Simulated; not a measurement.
# Pt (Fm-3m): ballistic conductance, part 3 of 3

Aim: how many channels does Pt (Fm-3m) offer at the Fermi level, and how does that depend on direction?

unnamed code; plane-wave DFT, PBE, PAW files; ballistic transport by layer matching (Landauer), zero bias.

So far. Step 5 (Current along the normal of (111)): The ballistic conductance of the lead is 2.1e15 S/m², 0.085 % over the 2.1e15 S/m² of the last finished run, within the error estimates, leads' steps apart, of 2.7 and 3.1 %.

### 9. Transmission mesh of span 130 Å: output.transmission.kmesh = [56, 56]

This rung of the mesh ladder takes 56×56 points.

File input.yaml:

```yaml
crystal:
  lattice:
    - [2.7731313745, 0.0, 0.0]
    - [-1.3865656872, 2.4016022183, 0.0]
    - [0.0, 0.0, 6.7927568571]
  atoms:
    - { symbol: Pt, position: [0.0, 0.0, 0.0] }
    - { symbol: Pt, position: [0.3333333333, 0.6666666667, 0.3333333333] }
    - { symbol: Pt, position: [0.6666666667, 0.3333333333, 0.6666666667] }
hamiltonian:
  xc: pbe
scf:
  occupations: { method: fermi_dirac, width: 0.05 }
kpoints:
  mp_grid: { grid: [16, 16, 6] }
output:
  transmission:
    leads: [[0, 0]]
    kmesh: [56, 56]
    e_range: [-0.27, 0.27]
    de: 0.036
```

Command:

```
$ dft run input.yaml --threads 4 --pin off --max-ram 14336MiB --backend cpu --events-out ev --progress --plain --runs-dir out
```

Numbers of over 12 decimals in the logs are rounded to 6 here.

Log:

```text
[...]
Crystal: 3 atoms, lattice volume = 45.239 Å³
Basis set: ecut = 420 eV, 863 PW (Γ)
Bands: 33, of which v1, the nominal top of the filled ones, is band 27 counted from 1 (26 counted from 0)
Symmetry: 36 space group operations
[...]
k-points: 162 of 1536
[...]
SCF iter   1: F=—  HF=-37569.009302 eV  |F-HF|=—  |Δ(HF+E_count)|=         —  Δρ=3.36e-3  dr2=9.08e-4  ethr=1.77e-3  ⟨swp⟩=5.8  Hψ=19078  notcnv=0  defer=7
[...]
SCF iter   6: F=-37569.013319 eV  HF=-37569.013319 eV  |F-HF|=2.40e-10  |Δ(HF+E_count)|=   2.17e-9  Δρ=2.28e-6  dr2=1.69e-9  ethr=4.77e-11  ⟨swp⟩=2.3  Hψ=14611  notcnv=0
SCF 1 converged in 6 iterations: F = -37569.013319 eV  dr2 = 1.69e-9
[...]
transmission: 348 of 3480 steps passed
transmission: 696 of 3480 steps passed
[...]
transmission: 3480 of 3480 steps passed
SCF converged after 6 iterations
Free energy (F): -37569.013319 eV
[...]
Internal energy: -37568.964312 eV  (E = F + TS)
E sigma→0 (E₀):  -37568.988815 eV
Entropy (-TS):   -0.049007 eV (-16.336 meV/atom)
Fermi energy:    23.394397 eV
[...]
--- Band table (eV; the first three rows and the last of 162) ---
  k-point 0: bands = [... 23 lower, 20.1107, 21.7627, 21.7627, 22.5712, 22.5712, 22.5712, 22.5712, 33.7308, ... 2 higher]
  k-point 1: bands = [... 23 lower, 21.2006, 21.7343, 21.7343, 22.1281, 22.1281, 23.0068, 23.0068, 31.7040, ... 2 higher]
  k-point 2: bands = [... 23 lower, 21.6737, 21.6737, 21.7961, 21.7961, 22.3524, 23.3252, 23.3252, 29.9996, ... 2 higher]
  k-point 161: bands = [... 23 lower, 21.4159, 23.2165, 23.2165, 23.4355, 28.2869, 28.2869, 29.2564, 29.7771, ... 2 higher]
--- Transmission ---
  basis      : 61 plane waves across, 12 finite elements along
  points     : 290, standing for a mesh of 56 x 56
[...]
crystal 0  : Pt3, at the sites [0, 0], period 6.7928 Å: whole cells are its period
[...]
filled         : 3.9 meV under the level at which it is neutral
    channels       : 1.775191e0 a spin
[...]
slowest decay  : 0.0921 /Å at (0.3571, 0.2857)
```

The job ended after 4.4 min (4 threads of Arm Neoverse N1, shared host; peak memory 0.43 GiB).

Numbers from this step:

```
ballistic conductance of the lead          : 2.09e15 S/m²
estimated errors of the lead's conductance : 0, 1.1, 0.6 % (band edges, k-mesh, distance from neutral)
lead conductance per cell                  : 1.795 G₀
```

Per spin. The open channels, zone mean, lead by energy, zero at the Fermi level:

| energy (eV) | open channels, zone mean, lead |
| --- | --- |
| -0.270 | 1.90 |
| -0.234 | 1.94 |
| -0.198 | 2.02 |
| -0.162 | 2.06 |
| -0.126 | 2.02 |
| -0.090 | 1.95 |
| -0.054 | 1.93 |
| -0.018 | 1.86 |
| 0.018 | 1.78 |
| 0.054 | 1.63 |
| 0.090 | 1.52 |
| 0.126 | 1.40 |
| 0.162 | 1.30 |
| 0.198 | 1.21 |
| 0.234 | 1.15 |
| 0.270 | 1.06 |

Open channels over k1 and k2. At -0.0180 eV from the Fermi level (the log's summary may quote the solved energy on the other side of it).

Ten even steps from '_' (0.01) to '@' (2.98), each cell a mean:
```
##@@%%********##%%##********%%%%******++****##%%##****++**++
**##@@******##%%@@@@##**++**##@@##****------**##**++------**
****++%%######%%##++**############******==--**==::--**====**
****++%%********==------++******####++********==..__::++****
****######********==------********########**##%%==::--==@@##
++%%@@####++********------++**********####%%****##++********
**##@@**++----++******==--++******++----++##@@******----==**
****%%##++------==******====******--------++####******==--**
****++####==--------++************----------**##**++****++**
****++@@******++++++==++**********++==++++******##%%****##**
##@@%%%%********************************************##%%@@**
**##%%**%%******************************************##%%##%%
**********####****==------==**********==------++++**####++**
**++==******####++--------++******++****++--------==%%******
**++--==******%%##++------++******--++******==------##**%%**
****====++****##@@##**====********----==********==--####@@##
++%%##++++++%%****%%######********==------**********%%##%%**
**##**--....==##********####******++--------********####****
****==++::__..**++******++%%##******++======**##****##%%++**
**++--==++==--**++--==******##%%%%%%####**########%%%%%%****
****==--==**%%%%++==--==****@@@@**++++##%%@@@@%%**++++##@@%%
******************************####**********************%%##
```
Columns: k1 (b1) from -0.5 to 0.482; rows upwards: k2 (b2) from -0.5 to 0.482.

K parallel (0, 0); listed up to 1.5 Å⁻¹. Im kz of the slowest decaying states against energy, zero at the Fermi level:

| energy (eV) | decay 1 (Å⁻¹) | decay 2 (Å⁻¹) | decay 3 (Å⁻¹) | decay 4 (Å⁻¹) |
| --- | --- | --- | --- | --- |
| -0.270 | 0.0861 | 0.691 | 0.763 | - |
| -0.234 | 0.0928 | 0.696 | 0.764 | - |
| -0.198 | 0.0990 | 0.702 | 0.766 | - |
| -0.162 | 0.105 | 0.707 | 0.767 | - |
| -0.126 | 0.110 | 0.712 | 0.769 | - |
| -0.090 | 0.115 | 0.717 | 0.770 | - |
| -0.054 | 0.120 | 0.722 | 0.772 | - |
| -0.018 | 0.124 | 0.727 | 0.773 | - |
| 0.018 | 0.128 | 0.732 | 0.775 | - |
| 0.054 | 0.0357 | 0.132 | 0.736 | 0.776 |
| 0.090 | 0.0913 | 0.136 | 0.741 | 0.777 |
| 0.126 | 0.124 | 0.140 | 0.745 | 0.779 |
| 0.162 | 0.143 | 0.149 | 0.750 | 0.780 |
| 0.198 | 0.147 | 0.170 | 0.754 | 0.781 |
| 0.234 | 0.150 | 0.189 | 0.758 | 0.782 |
| 0.270 | 0.153 | 0.205 | 0.762 | 0.784 |

### 10. Conductance against the mesh

This step: plane-wave DFT, PBE, PAW files; ballistic transport by layer matching (Landauer), zero bias; conductance against the mesh across the current.

The ballistic conductance of the lead by span of the mesh:

| span of the mesh (Å) | ballistic conductance of the lead (S/m²) |
| --- | --- |
| 20.0 | 2.0e15 |
| 40.0 | 2.1e15 |
| 80.0 | 2.1e15 |
| 130.0 | 2.1e15 |

### 11. Results

```
Sharvin conductance along the normal of (100) : 2.1e15 S/m²
Sharvin conductance along the normal of (110) : 2.1e15 S/m²
Sharvin conductance along the normal of (111) : 2.1e15 S/m²
DOS at the Fermi level per atom               : 2.01 states/eV an atom
r.m.s. Fermi speed                            : 4.7e5 m/s
resistivity × relaxation time                 : 6.2e-22 Ω m s
```

What this shows: Pt (Fm-3m) conducts ballistically at 2.1 to 2.1×10¹⁵ S/m², above copper's free-electron value, G0 k_F²/4π = 1.14×10¹⁵ S/m² for k_F = 1.36 Å⁻¹. The mean over these directions is 2.1×10¹⁵ S/m²; for a spherical Fermi surface 3/(4 G/A) would give ρλ = 3.5×10⁻¹⁶ Ω m², and narrow wires want a small ρλ. The best direction conducts 0.91 % more than the worst; with an error estimate of up to 3.1 % on each value, that isn't resolved. This Fermi surface has several sheets, so the spherical formula is a guide alone. With the measured resistivity, 10.8 µΩ cm at 300 K (CRC Handbook of Chemistry and Physics, 84th ed., 2003, Electrical Resistivity of Pure Metals), ρτ gives a relaxation time of 5.8 fs and a mean free path near 2.7 nm. A ballistic conductance counts channels; it says nothing of how often electrons scatter. Spin-orbit coupling is left out, which matters for Pt.

[Logs are printed without paths, hosts, clocks, repeated set-up lines and the standing remarks that a program may print on its own settings, such as how far it seeks lower states.]

[Hosts, paths, dates, database ids (printed as entryN), source tags and the programs' standing remarks are cut or masked in the printed files.]
